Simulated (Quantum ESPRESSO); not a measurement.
# IrO2: valence-band photoemission, part 13 of 22

Wanted: projected DOS of IrO2, weighted into photoemission and X-ray emission spectra, at several levels of theory.

From the literature, measured:
- Band energy, d-band center of the valence band photoemission spectrum relative to the Fermi level: -2.78 eV (valence band photoemission, background-corrected; rutile Ir oxide reference; Centroid computed from the measured valence band spectrum; occupied states only, includes O 2p contribution, depends on background and integration range). “Sub-10-nm-sized Au@AuxIr1−x metal-core/alloy-shell nanoparticles as highly durable catalysts for acidic water splitting”, 2024, pmc:10914371.
- Spin–orbit splitting, Ir 4f core level splitting (4f5/2 - 4f7/2), approximate: 3 eV (XPS, monochromatic Al K-alpha; sintered polycrystalline pellet, fractured in vacuum; core-level 4f splitting from peak positions, not a valence band splitting). “Anomalies in the electronic structure of a 5d transition metal oxide, IrO2”, 2021, arxiv:2109.12330.

Quantum ESPRESSO 7.5; DFT, PBE, plane waves, ultrasoft GBRV pseudopotentials, scalar-relativistic (the session's first sound run).

So far. Step 11 (With a Hubbard U: bands): Of the bands kept, 4 cross the Fermi level on this path, both spins counted. Step 12 (With LDA: self-consistent run): The run ends at a pressure of -10.34 GPa, with forces up to 0.18 eV/Å.

## 14. Projected DOS and spectra

Level of this step: DFT, LDA, plane waves, ultrasoft GBRV pseudopotentials, scalar-relativistic (Quantum ESPRESSO).

projwfc.x splits the states by atom and shell, which the spectra need, since each shell has its own cross section.

Input file projwfc.in:

```
&projwfc
  prefix = 'pes'
  outdir = './tmp'
  filpdos = 'pes'
  ngauss = 0
  degauss = 0.00735
  DeltaE = 0.05
  Emin = -16.32
  Emax = 25.68
/
```

Started as:

```console
> OMP_NUM_THREADS=1 mpirun -n 4 projwfc.x -nk 4 -in projwfc.in > projwfc.out
```

The log of the run:

```text
[banner, memory and clock lines left out]
Program PROJWFC v.7.5 starts

          URL

     ./tmp/pes.save/

     IMPORTANT: XC functional enforced from input :
     Exchange-correlation= PZ
                           (   1   1   0   0   0   0   0)
     Any further DFT definition will be discarded
     Please, verify this is what you really want

     G-vector sticks info

     Check: negative core charge=   -0.000002

     negative rho (up, down):  3.033E-01 3.033E-01

     Gaussian broadening (read from input): ngauss,degauss=   0    0.007350

     Calling projwave ....

  Problem Sizes
  natomwfc =           40
  nbnd     =           44
  nkstot   =          294
  npwx     =         1868
  nkb      =           94

     Atomic states used for projection
     (read from pseudopotential files):

     state #   1: atom   1 (Ir ), wfc  1 (l=1 m= 1)
     state #   2: atom   1 (Ir ), wfc  1 (l=1 m= 2)
     state #   3: atom   1 (Ir ), wfc  1 (l=1 m= 3)
     state #   4: atom   1 (Ir ), wfc  2 (l=2 m= 1)
     state #   5: atom   1 (Ir ), wfc  2 (l=2 m= 2)
     state #   6: atom   1 (Ir ), wfc  2 (l=2 m= 3)
     state #   7: atom   1 (Ir ), wfc  2 (l=2 m= 4)
     state #   8: atom   1 (Ir ), wfc  2 (l=2 m= 5)
     state #   9: atom   1 (Ir ), wfc  3 (l=0 m= 1)
     state #  10: atom   1 (Ir ), wfc  4 (l=1 m= 1)
     state #  11: atom   1 (Ir ), wfc  4 (l=1 m= 2)
     state #  12: atom   1 (Ir ), wfc  4 (l=1 m= 3)
     state #  13: atom   2 (Ir1), wfc  1 (l=1 m= 1)
     state #  14: atom   2 (Ir1), wfc  1 (l=1 m= 2)
     state #  15: atom   2 (Ir1), wfc  1 (l=1 m= 3)
     state #  16: atom   2 (Ir1), wfc  2 (l=2 m= 1)
     state #  17: atom   2 (Ir1), wfc  2 (l=2 m= 2)
     state #  18: atom   2 (Ir1), wfc  2 (l=2 m= 3)
     state #  19: atom   2 (Ir1), wfc  2 (l=2 m= 4)
     state #  20: atom   2 (Ir1), wfc  2 (l=2 m= 5)
     state #  21: atom   2 (Ir1), wfc  3 (l=0 m= 1)
     state #  22: atom   2 (Ir1), wfc  4 (l=1 m= 1)
     state #  23: atom   2 (Ir1), wfc  4 (l=1 m= 2)
     state #  24: atom   2 (Ir1), wfc  4 (l=1 m= 3)
     state #  25: atom   3 (O  ), wfc  1 (l=0 m= 1)
     state #  26: atom   3 (O  ), wfc  2 (l=1 m= 1)
     state #  27: atom   3 (O  ), wfc  2 (l=1 m= 2)
     state #  28: atom   3 (O  ), wfc  2 (l=1 m= 3)
     state #  29: atom   4 (O  ), wfc  1 (l=0 m= 1)
     state #  30: atom   4 (O  ), wfc  2 (l=1 m= 1)
     state #  31: atom   4 (O  ), wfc  2 (l=1 m= 2)
     state #  32: atom   4 (O  ), wfc  2 (l=1 m= 3)
     state #  33: atom   5 (O  ), wfc  1 (l=0 m= 1)
     state #  34: atom   5 (O  ), wfc  2 (l=1 m= 1)
     state #  35: atom   5 (O  ), wfc  2 (l=1 m= 2)
     state #  36: atom   5 (O  ), wfc  2 (l=1 m= 3)
     state #  37: atom   6 (O  ), wfc  1 (l=0 m= 1)
     state #  38: atom   6 (O  ), wfc  2 (l=1 m= 1)
     state #  39: atom   6 (O  ), wfc  2 (l=1 m= 2)
     state #  40: atom   6 (O  ), wfc  2 (l=1 m= 3)

 k =   0.0000000000  0.0000000000  0.0000000000
==== e(   1) =   -36.69378 eV ====
     psi = 0.487*[#  14]+0.487*[#  15]+0.004*[#   2]+0.004*[#   3]+0.002*[#  31]
          +0.002*[#  32]+0.002*[#  39]+0.002*[#  40]+0.002*[#  11]+0.002*[#  12]
          +0.002*[#  29]+0.002*[#  37]
    |psi|^2 = 1.000
==== e(   2) =   -36.69343 eV ====
     psi = 0.487*[#   2]+0.487*[#   3]+0.004*[#  14]+0.004*[#  15]+0.002*[#  27]
          +0.002*[#  28]+0.002*[#  35]+0.002*[#  36]+0.002*[#  23]+0.002*[#  24]
          +0.002*[#  25]+0.002*[#  33]
    |psi|^2 = 1.000
==== e(   3) =   -36.56689 eV ====
     psi = 0.497*[#  13]+0.474*[#   1]+0.008*[#  22]+0.007*[#  10]+0.004*[#  26]
          +0.004*[#  34]+0.003*[#  30]+0.003*[#  38]
    |psi|^2 = 1.000
==== e(   4) =   -36.55032 eV ====
     psi = 0.499*[#   1]+0.477*[#  13]+0.010*[#  10]+0.009*[#  22]+0.001*[#  30]
          +0.001*[#  38]+0.001*[#  26]+0.001*[#  34]
    |psi|^2 = 1.000
==== e(   5) =   -36.43310 eV ====
     psi = 0.490*[#  14]+0.490*[#  15]+0.003*[#   2]+0.003*[#   3]+0.002*[#  11]
          +0.002*[#  12]+0.002*[#  25]+0.002*[#  33]
    |psi|^2 = 1.000
==== e(   6) =   -36.43278 eV ====
     psi = 0.490*[#   2]+0.490*[#   3]+0.003*[#  14]+0.003*[#  15]+0.002*[#  23]
          +0.002*[#  24]+0.002*[#  29]+0.002*[#  37]
    |psi|^2 = 1.000
==== e(   7) =    -7.28022 eV ====
     psi = 0.177*[#   9]+0.177*[#  21]+0.159*[#  29]+0.159*[#  37]+0.159*[#  25]
          +0.159*[#  33]+0.003*[#   4]+0.003*[#  16]
    |psi|^2 = 0.997
==== e(   8) =    -6.01394 eV ====
     psi = 0.188*[#  25]+0.188*[#  33]+0.188*[#  29]+0.188*[#  37]+0.057*[#   4]
          +0.057*[#  16]+0.054*[#   8]+0.054*[#  20]+0.011*[#   9]+0.011*[#  21]

    |psi|^2 = 0.999
==== e(   9) =    -4.88708 eV ====
     psi = 0.414*[#  29]+0.414*[#  37]+0.047*[#  11]+0.047*[#  12]+0.034*[#  23]
          +0.034*[#  24]+0.002*[#   2]+0.002*[#   3]+0.002*[#  14]+0.002*[#  15]

    |psi|^2 = 0.998
==== e(  10) =    -4.88650 eV ====
     psi = 0.414*[#  25]+0.414*[#  33]+0.047*[#  23]+0.047*[#  24]+0.034*[#  11]
          +0.034*[#  12]+0.002*[#  14]+0.002*[#  15]+0.002*[#   2]+0.002*[#   3]

    |psi|^2 = 0.998
==== e(  11) =     3.76407 eV ====
     psi = 0.086*[#  20]+0.085*[#   8]+0.080*[#  31]+0.080*[#  32]+0.080*[#  39]
          +0.080*[#  40]+0.080*[#  27]+0.080*[#  28]+0.080*[#  35]+0.080*[#  36]
          +0.052*[#   9]+0.052*[#  21]+0.039*[#   4]+0.039*[#  16]+0.001*[#  25]
          +0.001*[#  29]+0.001*[#  33]+0.001*[#  37]
    |psi|^2 = 0.998
==== e(  12) =     4.00616 eV ====
     psi = 0.193*[#  16]+0.192*[#   4]+0.062*[#  27]+0.062*[#  28]+0.062*[#  35]
          +0.062*[#  36]+0.062*[#  31]+0.062*[#  32]+0.062*[#  39]+0.062*[#  40]
          +0.057*[#   8]+0.057*[#  20]
    |psi|^2 = 0.998
==== e(  13) =     5.64471 eV ====
     psi = 0.256*[#  30]+0.256*[#  38]+0.220*[#   5]+0.220*[#   6]+0.024*[#  17]
          +0.024*[#  18]
    |psi|^2 = 0.999
==== e(  14) =     5.64491 eV ====
     psi = 0.256*[#  26]+0.256*[#  34]+0.220*[#  17]+0.220*[#  18]+0.024*[#   5]
          +0.024*[#   6]
    |psi|^2 = 0.999
==== e(  15) =     5.69864 eV ====
     psi = 0.227*[#   7]+0.227*[#  19]+0.068*[#  27]+0.068*[#  28]+0.068*[#  31]
          +0.068*[#  32]+0.068*[#  35]+0.068*[#  36]+0.068*[#  39]+0.068*[#  40]

    |psi|^2 = 0.997
==== e(  16) =     8.47672 eV ====
     psi = 0.229*[#  30]+0.229*[#  38]+0.229*[#  26]+0.229*[#  34]+0.038*[#  10]
          +0.038*[#  22]+0.003*[#   1]+0.003*[#  13]
    |psi|^2 = 0.998
[...]
+0.094*[#  28]+0.094*[#  35]+0.094*[#  36]+0.046*[#  23]+0.046*[#  24]
          +0.004*[#  29]+0.004*[#  37]+0.003*[#  14]+0.003*[#  15]+0.001*[#  11]
          +0.001*[#  12]
[...]
+0.094*[#  32]+0.094*[#  39]+0.094*[#  40]+0.046*[#  11]+0.046*[#  12]
[...]
+0.002*[#  11]+0.002*[#  12]
[...]
+0.002*[#  23]+0.002*[#  24]
[...]
+0.019*[#   5]+0.019*[#   6]+0.002*[#  30]+0.002*[#  38]
[...]
+0.019*[#  17]+0.019*[#  18]+0.002*[#  26]+0.002*[#  34]
[...]
+0.003*[#   9]+0.003*[#  21]
[...]
+0.004*[#  37]+0.004*[#  38]+0.003*[#  10]+0.003*[#  22]
[...]
+0.024*[#  39]+0.024*[#  40]+0.001*[#  23]+0.001*[#  24]
[...]
+0.024*[#  35]+0.024*[#  36]+0.001*[#  11]+0.001*[#  12]
[...]
+0.005*[#  39]+0.005*[#  40]
[...]
+0.002*[#  24]
[...]
+0.002*[#  12]
[...]
+0.001*[#  39]+0.001*[#  40]
[...]
psi = 0.003*[#   9]+0.003*[#  21]
[...]
+0.001*[#  25]+0.001*[#  29]+0.001*[#  33]+0.001*[#  37]
[...]
psi = 0.013*[#   7]+0.013*[#  19]
[...]
+0.006*[#  13]
[...]
+0.003*[#  15]
[...]
k =   0.0000000000  0.0000000000  0.2377160767
[...]
+0.001*[#  22]
[...]
+0.006*[#  22]
[...]
+0.002*[#  38]
[...]
+0.002*[#  39]+0.002*[#  40]+0.001*[#   1]+0.001*[#  13]
[...]
+0.006*[#  34]+0.006*[#  38]+0.005*[#  10]+0.005*[#  22]
[...]
+0.004*[#  24]
[...]
+0.001*[#  26]+0.001*[#  30]+0.001*[#  34]+0.001*[#  38]
[...]
+0.019*[#  26]+0.019*[#  30]+0.019*[#  34]+0.019*[#  38]
[...]
psi = 0.004*[#   9]+0.005*[#  21]
[...]
psi = 0.011*[#   7]+0.011*[#  19]
[...]
k =   0.0000000000  0.0000000000  0.3565741151
[...]
psi = 0.509*[#   1]+0.477*[#  13]+0.002*[#   9]+0.002*[#  21]
[...]
+0.002*[#   1]+0.002*[#  13]+0.001*[#   9]+0.001*[#  21]
[...]
+0.005*[#  34]+0.005*[#  38]+0.003*[#  10]+0.003*[#  22]
[...]
psi = 0.009*[#  21]+0.009*[#   9]
[...]
psi = 0.001*[#  10]+0.001*[#  22]
[...]
psi = 0.009*[#   7]+0.009*[#  19]
[...]
k =   0.0000000000  0.0000000000  0.4754321535
[...]
psi = 0.002*[#  10]+0.002*[#  22]+0.001*[#   9]
[...]
psi = 0.006*[#   7]+0.006*[#  19]
[...]
k =   0.0000000000  0.0000000000  0.5942901919
[...]
psi = 0.003*[#  10]+0.002*[#  22]+0.001*[#   9]
[...]
psi = 0.007*[#  22]+0.006*[#  10]
[...]
psi = 0.004*[#   7]+0.004*[#  19]
[...]
k =   0.0000000000  0.0000000000 -0.7131482302
[...]
psi = 0.007*[#  10]
[...]
psi = 0.007*[#  22]
[...]
k =   0.0000000000  0.1250000000  0.0000000000
[...]
psi = 0.003*[#   9]+0.003*[#  21]
[...]
|p
[... cut ...]
*[#  32]+0.007*[#  39]+0.007*[#  40]+0.004*[#  25]+0.004*[#  33]
[...]
psi = 0.449*[#  17]+0.449*[#  18]+0.050*[#   5]+0.050*[#   6]
[...]
psi = 0.006*[#   9]
[...]
psi = 0.004*[#  23]+0.004*[#  24]
[...]
+0.001*[#  33]
[...]
+0.003*[#   3]
[...]
+0.002*[#   1]
[...]
psi = 0.002*[#   5]+0.002*[#   6]
[...]
k =  -0.3750000000  0.3750000000 -0.1188580384
[...]
+0.001*[#  29]+0.001*[#  37]
[...]
+0.001*[#  25]+0.001*[#  33]
[...]
+0.002*[#  15]+0.002*[#   2]+0.002*[#   3]
[...]
+0.003*[#  14]+0.003*[#  15]
[...]
+0.002*[#  29]+0.002*[#  37]
[...]
+0.002*[#  34]+0.002*[#  39]+0.002*[#  40]
[...]
+0.004*[#  40]+0.004*[#  23]+0.004*[#  24]+0.002*[#   7]
[...]
+0.002*[#  10]+0.001*[#  30]+0.001*[#  38]
[...]
+0.002*[#   3]+0.002*[#  23]+0.002*[#  24]+0.001*[#  21]
[...]
+0.002*[#  23]+0.002*[#  24]
[...]
+0.001*[#  18]
[...]
+0.002*[#  11]+0.002*[#  12]
[...]
+0.001*[#   6]
[...]
+0.002*[#  17]+0.002*[#  18]+0.002*[#  21]+0.001*[#  13]
[...]
+0.013*[#  12]+0.003*[#  29]+0.003*[#  37]
[...]
+0.003*[#   7]
[...]
+0.002*[#  11]+0.002*[#  12]+0.002*[#  29]+0.002*[#  37]
[...]
+0.004*[#  17]+0.004*[#  18]+0.002*[#  23]+0.002*[#  24]
[...]
+0.002*[#  23]+0.002*[#  24]+0.002*[#  11]+0.002*[#  12]
[...]
+0.002*[#  22]
[...]
+0.001*[#  23]+0.001*[#  24]+0.001*[#  30]+0.001*[#  38]
[...]
+0.001*[#  11]+0.001*[#  12]
[...]
psi = 0.226*[#   5]+0.226*[#   6]+0.225*[#  30]+0.225*[#  38]+0.023*[#  17]
[...]
+0.001*[#  28]+0.001*[#  35]+0.001*[#  36]
[...]
psi = 0.114*[#  23]+0.114*[#  24]+0.096*[#   9]+0.066*[#  25]+0.066*[#  33]
[...]
+0.004*[#  18]
[...]
psi = 0.218*[#  11]+0.218*[#  12]+0.097*[#  23]+0.097*[#  24]+0.074*[#  29]
[...]
+0.004*[#  40]+0.003*[#   5]+0.003*[#   6]
[...]
psi = 0.399*[#  21]+0.082*[#  23]+0.082*[#  24]+0.041*[#  25]+0.041*[#  33]
[...]
+0.003*[#  26]+0.003*[#  34]+0.002*[#  10]+0.001*[#  16]
    |psi|^2 = 0.948
==== e(  36) =    23.57578 eV ====
     psi = 0.467*[#   9]+0.070*[#  23]+0.070*[#  24]+0.035*[#  11]+0.035*[#  12]
[...]
+0.005*[#   4]+0.004*[#   8]+0.005*[#  10]+0.001*[#  26]+0.001*[#  30]
          +0.001*[#  34]+0.001*[#  38]
    |psi|^2 = 0.951
==== e(  37) =    24.31782 eV ====
     psi = 0.002*[#  22]
    |psi|^2 = 0.006
==== e(  38) =    24.32479 eV ====
     psi = 0.006*[#   9]+0.002*[#  10]
    |psi|^2 = 0.014
==== e(  39) =    25.77005 eV ====
     psi = 0.008*[#  23]+0.008*[#  24]+0.004*[#  11]+0.004*[#  12]
    |psi|^2 = 0.029
==== e(  40) =    25.93035 eV ====
     psi = 0.016*[#  11]+0.016*[#  12]+0.013*[#  23]+0.013*[#  24]+0.010*[#  22]
          +0.008*[#  10]+0.002*[#  26]+0.002*[#  34]+0.001*[#  17]+0.001*[#  18]
          +0.001*[#  21]+0.001*[#  25]+0.001*[#  33]
    |psi|^2 = 0.091
==== e(  41) =    27.70973 eV ====
     psi = 0.205*[#  11]+0.205*[#  12]+0.150*[#  21]+0.073*[#  23]+0.073*[#  24]
          +0.030*[#   9]+0.031*[#  10]+0.010*[#  27]+0.010*[#  28]+0.010*[#  35]
          +0.010*[#  36]+0.005*[#  31]+0.005*[#  32]+0.005*[#  39]+0.005*[#  40]
          +0.002*[#   2]+0.002*[#   3]+0.002*[#  14]+0.002*[#  15]+0.001*[#   4]
          +0.001*[#  22]+0.001*[#  25]+0.001*[#  26]+0.001*[#  33]+0.001*[#  34]

    |psi|^2 = 0.846
==== e(  42) =    28.70637 eV ====
     psi = 0.240*[#  23]+0.240*[#  24]+0.152*[#  11]+0.152*[#  12]+0.007*[#  31]
          +0.007*[#  32]+0.007*[#  39]+0.007*[#  40]+0.003*[#  14]+0.003*[#  15]
          +0.003*[#   2]+0.003*[#   3]+0.003*[#  27]+0.003*[#  28]+0.003*[#  35]
          +0.003*[#  36]+0.001*[#  30]+0.001*[#  38]
    |psi|^2 = 0.837
==== e(  43) =    30.32608 eV ====
     psi = 0.603*[#  22]+0.046*[#  1
```

Elapsed: 3.7 s, on 4 MPI ranks of Arm Neoverse V2, shared host; 16 s of CPU time.

This step gave:

- share of occupied states in no projected shell: 0.0022 of the occupied states in the window
- DOS at the Fermi level: 2.569 states/eV/cell

The DOS has structure finer than the step of the table below, so its rows give means over 2 eV, whole bins alone (the curve runs from -22.6 to 12.0 eV). Peaks (eV: height): total -19.0: 10.3, -8.0: 12.2, -1.7: 9.53, 10.7: 18.5; O 2p -8.5: 2.95, -8.0: 6.80, -5.7: 4.04, -5.3: 4.06; Ir 5d -8.0: 4.8, -1.7: 7.82, -0.2: 1.84, 3.5: 1.81; Ir 6p -19.0: 1.42, 8.6: 1.04, 9.1: 1.61, 11.6: 0.980; Ir 6s 9.8: 0.764, 10.4: 1.17, 10.8: 1.29, 11.2: 1.07.

Table of DOS by E, zero at the Fermi level; means over each step; values in states/eV/cell:

```tsv
E (eV)	total	O 2p	Ir 5d	Ir 6p	Ir 6s	O 2s
-20	3.12	0.0111	0.292	0.392	0.154	2.27
-18	0.875	0.00105	0.0507	0.133	0.00163	0.687
-16	0	0	0	0	0	0
-14	0	0	0	0	0	0
-12	0	0	0	0	0	0
-10	0.570	0.333	0.192	0.00825	0.0311	0.00530
-8	4.07	2.38	1.39	0.140	0.122	0.0289
-6	3.93	2.66	0.952	0.159	0.0712	0.0684
-4	3.25	2.45	0.659	0.0826	0.0178	0.0244
-2	3.99	0.940	2.93	0.0382	0.0475	0.0205
0	2.19	0.891	1.23	0.0390	0.00605	0.0138
2	1.83	0.426	1.06	0.0392	0.0143	0.250
4	2.16	0.894	1.07	0.0449	0.0271	0.0962
6	0.326	0.0720	0.0394	0.0745	0.0656	0.0700
8	1.17	0.198	0.0283	0.566	0.146	0.184
10	4.20	0.272	0.0234	0.911	0.693	0.133
```

Maxima picked by a test of local sharpness, so broad peaks and shoulders can be missing; peaks within 0.45 eV of a curve's cut are left out. Valence peaks, by row, the first 40 of 65 rows:

```tsv
photon energy (eV)	binding energy (eV)	height (% of the maximum within 13 eV)	main shell	its share (%)
21.2	9.105	16.93	O 2p	54.96
21.2	8.505	42.68	O 2p	56
21.2	8.005	100	Ir 5d	50.45
21.2	6.755	29.01	O 2p	61.92
21.2	6.255	30.8	O 2p	65.01
21.2	5.705	47.29	O 2p	67.98
21.2	5.355	50.27	O 2p	66.02
21.2	4.855	44.82	O 2p	63.53
21.2	4.405	34.92	O 2p	68.32
21.2	4.105	32.83	O 2p	70.35
21.2	3.555	27.89	O 2p	76.83
21.2	1.705	99	Ir 5d	88.04
21.2	0.2549	31.83	Ir 5d	67.09
100	19.55	53.12	O 2s	90.94
100	19.05	89.21	O 2s	94.11
100	8.505	46.01	O 2p	79.08
100	8.005	100	O 2p	74.92
100	6.755	33.61	O 2p	81.37
100	6.255	36.67	O 2p	83.12
100	5.705	57.43	O 2p	85.22
100	5.355	59.68	O 2p	84.67
100	4.855	51.73	O 2p	83.79
100	4.405	42.02	O 2p	86.44
100	4.105	40.29	O 2p	87.29
100	3.505	36.12	O 2p	90.95
100	1.705	61.18	Ir 5d	69.53
100	0.2549	26.52	O 2p	59.84
900	19.55	51.64	O 2s	79.19
900	19.05	82.98	O 2s	85.65
900	9.105	10.06	Ir 5d	84.34
900	8.505	24.8	Ir 5d	84.08
900	8.005	63.59	Ir 5d	88.89
900	6.755	15.55	Ir 5d	78.72
900	6.255	15.52	Ir 5d	76.78
900	5.705	22.07	Ir 5d	75.68
900	5.305	24.15	Ir 5d	78.54
900	4.855	22.33	Ir 5d	81.34
900	3.655	10.49	Ir 5d	71.3
900	1.705	100	Ir 5d	97.64
900	0.2549	25.49	Ir 5d	93.86
```

Spectra as before, but with a recipe of its own (widths, and in some runs the light), which changes peak heights and what is resolved: Gaussian 0.15 eV, Lorentzian 0.05 eV plus 0 times the binding energy, linear light, analyser at 54.7°, Fermi edge at 300 K; some photon energies differ too.

The two runs compared:

```tsv
quantity	this run	base run	difference
DOS at the Fermi level (states/eV/cell)	2.5694	2.5946	-0.0252
```

(Part 13 of 22 ends here.)

[Logs are printed without paths, hosts, clocks, repeated set-up lines and the standing remarks that a program may print on its own settings, such as how far it seeks lower states.]

[Hosts, paths, dates, database ids (printed as entryN), source tags and the programs' standing remarks are cut or masked in the printed files.]

[Maps of the electrostatic potential energy from the unnamed code leave out the sawtooth potential of an applied field or a dipole correction, so their vacuum need not be flat; work functions include it.]

[Peak lists hold at most the 14 tallest peaks of each spectrum; further lines can be left out.]
